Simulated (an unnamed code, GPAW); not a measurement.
# Optical response of a layer of MgH2O2

A sheet has no bulk dielectric constant, so the results for MgH2O2 are given per area. The cell is first relaxed with the unnamed code.

Program: GPAW 26.7.0. Level of theory: DFT, LDA, plane-wave PAW (GPAW data sets), scalar-relativistic, RPA, optical limit. Results are calculated unless marked as measured.

This is a report of a sequence of runs, with most program output left out.

### Step 1. The structure

The cell holds 5 atoms: 1 Mg, 2 O and 2 H. Cell: a = 3.148 Å, b = 3.148 Å, c = 31.754 Å, α = 90.0°, β = 90.0°, γ = 60.0°. It derives from MgH2O2. One layer cut from layered MgH2O2. Vacuum lies along c. The height across the vacuum is the one that the program set for its solve, not the one typed.

### Step 2. Relaxation

The structure was built or cut out here, so it is relaxed before any spectrum is computed.

This step: DFT, LDA, plane-wave PAW, default files, scalar-relativistic, relaxation (unnamed code).

input.yaml

```yaml
crystal:
  lattice:
    - [3.1479999995, 3.0e-10, 0.0]
    - [1.574, 2.7262479706, 0.0]
    - [0.0, 0.0, 19.9770838]
  atoms:
    - { symbol: Mg, position: [0.3333333333, 0.3333333333, 0.5] }
    - { symbol: O, position: [3.33333e-05, 3.33333e-05, 0.55231831] }
    - { symbol: O, position: [0.6666333333, 0.6666333333, 0.44768169] }
    - { symbol: H, position: [0.9717333333, 0.9717333333, 0.59954115] }
    - { symbol: H, position: [0.6949333333, 0.6949333333, 0.40045885] }
  periodic: [true, true, false]
kpoints:
  mp_grid: { grid: [8, 8, 1] }
scf:
  occupations: { method: fermi_dirac, width: 0.05 }
hamiltonian:
  xc: lda
output:
  forces: true
  stress: true
relax:
  f_tol: 0.02
  max_steps: 50
  cell: {}
```

Command:

```bash
> dft run input.yaml --threads 1 --pin off --max-ram 4096MiB --backend cpu --events-out ev --progress --plain --runs-dir out
```

Run time: 20 s. Hardware: 1 thread of AMD EPYC 9R14 (Zen 4), shared host; peak memory 0.5 GiB.

With the open boundary the program solves in a cell lengthened to 31.8 Å along the normal; volumes below are of that cell.

The steps of the relaxation:

| step | energy less that of the first step (eV) | largest force component (eV/Å) | volume (Å³) |
| --- | --- | --- | --- |
| 1 | 0.0000 | 0.9189 | 272.52 |
| 2 | -0.0327 | 0.2925 | 270.00 |
| 3 | -0.0526 | 0.2073 | 264.43 |
| 4 | -0.0572 | 0.0815 | 263.82 |
| 5 | -0.0576 | 0.0099 | 264.13 |
| 6 | -0.0575 | 0.0018 | 264.28 |
| 7* | -0.0509 | 0.0014 | 264.28 |
| 8 | -0.0517 | 0.0004 | 263.60 |
| 9* | -0.0510 | 0.0003 | 263.60 |

Relaxation steps marked * repeat the geometry before them on a plane-wave basis chosen anew for their cell, so energy and pressure can jump there.

The run keeps the 4 symmetry operations that it works with, so distortions that break them were not tested.

| cell as run | before | after | change |
| --- | --- | --- | --- |
| a (Å) | 3.148 | 3.096 | -1.6 % |
| b (Å) | 3.148 | 3.096 | -1.6 % |

The atoms that moved most (Å, along periodic axes as changes of fractional coordinates times the final cell, across vacuum about the mean position):

| atom | dx | dy | dz | length |
| --- | --- | --- | --- | --- |
| H5 | -0.131 | -0.076 | 0.005 | 0.151 |
| H4 | 0.131 | 0.076 | -0.005 | 0.151 |
| O3 | 0.000 | 0.000 | 0.026 | 0.026 |
| O2 | 0.000 | 0.000 | -0.026 | 0.026 |

Final coordinates:

```xyz
5
Lattice="3.0961 0.0001 0.0000 1.5481 2.6812 0.0000 0.0000 0.0000 31.7542" Properties=species:S:1:pos:R:3
Mg    1.5481    0.8938    9.9885
O     0.0000    0.0000   11.0076
O     3.0961    1.7875    8.9695
H     4.6440    2.6812   11.9725
H     3.0963    1.7877    8.0046
```

The relaxation ends with a largest force component of 3.2e-4 eV/Å.

### Step 3. Ground state

First the ground state: is it a metal or has it a gap?

This step: DFT, LDA, plane-wave PAW (GPAW data sets), scalar-relativistic, ground state (GPAW 26.7.0).

The cell differs from the one that the last finished run ended in (c 31.754 → 19.977 Å).

gs.py

```python
from ase import Atoms
from ase.dft.bandgap import bandgap
from gpaw import GPAW, PW, FermiDirac

atoms = Atoms(['Mg', 'O', 'O', 'H', 'H'],
              cell=[[3.096022436482, 0.000000000008, 0.000000000000],
                    [1.548011218234, 2.681234080684, 0.000000000000],
                    [0.000000000000, 0.000000000000, 19.977083800000]],
              scaled_positions=[[0.333333333333, 0.333333333333, 0.500000000000],
                                [0.000000000000, 0.000000000000, 0.551013019800],
                                [0.666666666667, 0.666666666667, 0.448986980200],
                                [1.000000000000, 1.000000000000, 0.599312067900],
                                [0.666666666667, 0.666666666667, 0.400687932100]],
              pbc=[True, True, False])
atoms.calc = GPAW(mode=PW(400), xc='LDA', kpts={'size': (8, 8, 1), 'gamma': True},
                  occupations=FermiDirac(0.05), maxiter=150, txt='gs.txt')
print('energy (eV)', atoms.get_potential_energy())
print('Fermi level (eV)', atoms.calc.get_fermi_level())
print('valence electrons', atoms.calc.get_number_of_electrons())
print('gap (eV)', bandgap(atoms.calc, output=None)[0])
print('direct gap (eV)', bandgap(atoms.calc, direct=True, output=None)[0])
atoms.calc.write('gs.gpw')
```

Command:

```bash
> OMP_NUM_THREADS=1 python gs.py
```

Numbers from this step:

```
energy                 : -25.47 eV
Fermi energy           : -1.539 eV
gap on the k-mesh      : 3.145 eV
direct gap on the mesh : 3.145 eV
electrons              : 24
```

There is a gap, 3.15 eV on this mesh (points off the mesh can give less), so no carriers' term is needed.

### Step 4. Bands for the response

The response needs many more empty bands than the density does.

This step: DFT, LDA, plane-wave PAW (GPAW data sets), scalar-relativistic, bands at fixed density (GPAW 26.7.0).

nscf.py

```python
from ase.dft.bandgap import bandgap
from gpaw import GPAW, FermiDirac

calc = GPAW('gs.gpw').fixed_density(kpts={'size': (15, 15, 1), 'gamma': True}, nbands=58, convergence={'bands': 52},
                                    occupations=FermiDirac(0.001), txt='nscf.txt')
print('gap (eV)', bandgap(calc, output=None)[0])
print('direct gap (eV)', bandgap(calc, direct=True, output=None)[0])
print('top band over the Fermi level (eV)', min(calc.get_eigenvalues(kpt=k)[51] for k in range(len(calc.get_ibz_k_points()))) - calc.get_fermi_level())
calc.write('full.gpw', mode='all')
```

Command:

```bash
> OMP_NUM_THREADS=1 python nscf.py
```

### Step 5. Dielectric function, RPA

Local fields let the induced charge screen the field inside the cell, which as a rule lowers ε, most along directions where the density is uneven.

This step: DFT, LDA, plane-wave PAW (GPAW data sets), scalar-relativistic, RPA, optical limit (GPAW 26.7.0).

df.py

```python
from gpaw.response.df import DielectricFunction

df = DielectricFunction('full.gpw', frequencies={'type': 'nonlinear', 'domega0': 0.03, 'omega2': 8},
                        ecut=80,
                        eta=0.15,
                        nbands=52,
                        truncation='2D',
                        txt='df.txt')
for direction in ['x', 'y', 'z']:
    df.get_polarizability(xc='RPA', direction=direction, filename=f'df_{direction}.csv')
```

Command:

```bash
> OMP_NUM_THREADS=1 python df.py
```

Numbers from this step:

```
static polarisability along x : 0.6048 Å
```

The absorbance of the free sheet, E ∥ x or y has structure finer than the step of the table below, so its rows give means over 0.5 eV, whole bins alone (the curve runs from 0 to 21.9 eV). Peaks (eV: height): 12.83: 9.59, 18.97: 6.84.

Sum at mesh points, not converged in k; values under the direct gap are tails of Lorentzian lines. The absorbance of the free sheet, E ∥ x or y by photon energy; means over each step:

| photon energy (eV) | absorbance of the free sheet, E ∥ x or y (%) |
| --- | --- |
| 0.5 | 6.0e-4 |
| 1.0 | 0.00247 |
| 1.5 | 0.00647 |
| 2.0 | 0.0153 |
| 2.5 | 0.0420 |
| 3.0 | 0.262 |
| 3.5 | 0.737 |
| 4.0 | 0.686 |
| 4.5 | 0.719 |
| 5.0 | 0.699 |
| 5.5 | 0.736 |
| 6.0 | 0.902 |
| 6.5 | 1.14 |
| 7.0 | 1.02 |
| 7.5 | 1.23 |
| 8.0 | 1.72 |
| 8.5 | 2.18 |
| 9.0 | 2.25 |
| 9.5 | 2.44 |
| 10.0 | 3.29 |
| 10.5 | 4.24 |
| 11.0 | 4.11 |
| 11.5 | 4.79 |
| 12.0 | 6.54 |
| 12.5 | 8.80 |
| 13.0 | 8.70 |
| 13.5 | 7.23 |
| 14.0 | 5.93 |
| 14.5 | 6.25 |
| 15.0 | 6.15 |
| 15.5 | 5.12 |
| 16.0 | 5.28 |
| 16.5 | 5.58 |
| 17.0 | 4.49 |
| 17.5 | 4.39 |
| 18.0 | 5.26 |
| 18.5 | 6.11 |
| 19.0 | 6.61 |
| 19.5 | 5.61 |
| 20.0 | 5.70 |
| 20.5 | 4.83 |
| 21.0 | 4.61 |
| 21.5 | 5.01 |

Sum at mesh points, not converged in k; values under the direct gap are tails of Lorentzian lines. Im polarisability per area against photon energy; read off at these points:

| photon energy (eV) | E ∥ x or y (Å) | E ∥ z (Å) |
| --- | --- | --- |
| 0.00 | 0 | 0 |
| 0.50 | 0.00173 | 1.6e-4 |
| 1.00 | 0.00375 | 3.4e-4 |
| 1.50 | 0.00659 | 5.3e-4 |
| 2.00 | 0.0116 | 7.5e-4 |
| 2.50 | 0.0243 | 0.00105 |
| 3.00 | 0.111 | 0.00153 |
| 3.50 | 0.344 | 0.00287 |
| 3.59 | 0.350 | 0.00353 |
| 4.00 | 0.257 | 0.00825 |
| 4.50 | 0.219 | 0.0192 |
| 5.00 | 0.215 | 0.0184 |
| 5.50 | 0.248 | 0.0256 |
| 6.00 | 0.236 | 0.0341 |
| 6.50 | 0.271 | 0.0247 |
| 7.00 | 0.221 | 0.0395 |
| 7.50 | 0.271 | 0.0516 |
| 8.00 | 0.344 | 0.0871 |
| 8.50 | 0.423 | 0.0891 |
| 9.00 | 0.428 | 0.108 |
| 9.50 | 0.383 | 0.0822 |
| 10.00 | 0.529 | 0.0895 |
| 10.50 | 0.685 | 0.104 |
| 10.59 | 0.721 | 0.104 |
| 11.00 | 0.589 | 0.105 |
| 11.50 | 0.681 | 0.117 |
| 12.00 | 0.917 | 0.114 |
| 12.34 | 1.27 | 0.122 |
| 12.50 | 1.16 | 0.136 |
| 12.75 | 1.30 | 0.155 |
| 13.00 | 1.11 | 0.160 |
| 13.50 | 0.890 | 0.158 |
| 14.00 | 0.690 | 0.188 |
| 14.50 | 0.729 | 0.180 |
| 15.00 | 0.690 | 0.170 |
| 15.50 | 0.538 | 0.169 |
| 16.00 | 0.557 | 0.177 |
| 16.50 | 0.593 | 0.134 |
| 17.00 | 0.429 | 0.128 |
| 17.50 | 0.383 | 0.185 |
| 18.00 | 0.475 | 0.134 |
| 18.50 | 0.566 | 0.149 |
| 19.00 | 0.608 | 0.177 |
| 19.50 | 0.473 | 0.204 |
| 20.00 | 0.504 | 0.226 |
| 20.50 | 0.383 | 0.276 |
| 21.00 | 0.354 | 0.331 |
| 21.50 | 0.397 | 0.379 |

### Step 6. Outcome

| Quantity | Value |
| --- | --- |
| static polarisability along x | 0.605 Å |

**Reading.** At this level (LDA, RPA) the MgH2O2 sheet has a static in-plane polarisability of 0.60 Å and absorbs 0.0 % of green light at normal incidence. On the mesh the gap is 3.15 eV and the least direct gap 3.15 eV. Excitons and phonon-assisted transitions are missing; LDA gaps are as a rule too small, which pulls the onset down and the polarisability up. The curves end at 22 eV, about where the summed bands run out. GPAW gives the polarisability directly, with the Coulomb interaction cut off across the sheet. In this version of GPAW the matrix elements of the optical limit are incomplete, which can lower ε − 1 by up to a tenth where first-row anions or d states rule, and shift it by more in d metals. The sum runs over mesh points 0.16 Å⁻¹ apart with no interpolation, so peaks are partly noise of the mesh and static values carry its error.

[Machine, clock and banner lines and Python warnings are left out of the logs.]

[Logs are printed without paths, hosts, clocks, repeated set-up lines and the standing remarks that a program may print on its own settings, such as how far it seeks lower states.]

[Hosts, paths, dates, database ids (printed as entryN), source tags and the programs' standing remarks are cut or masked in the printed files.]
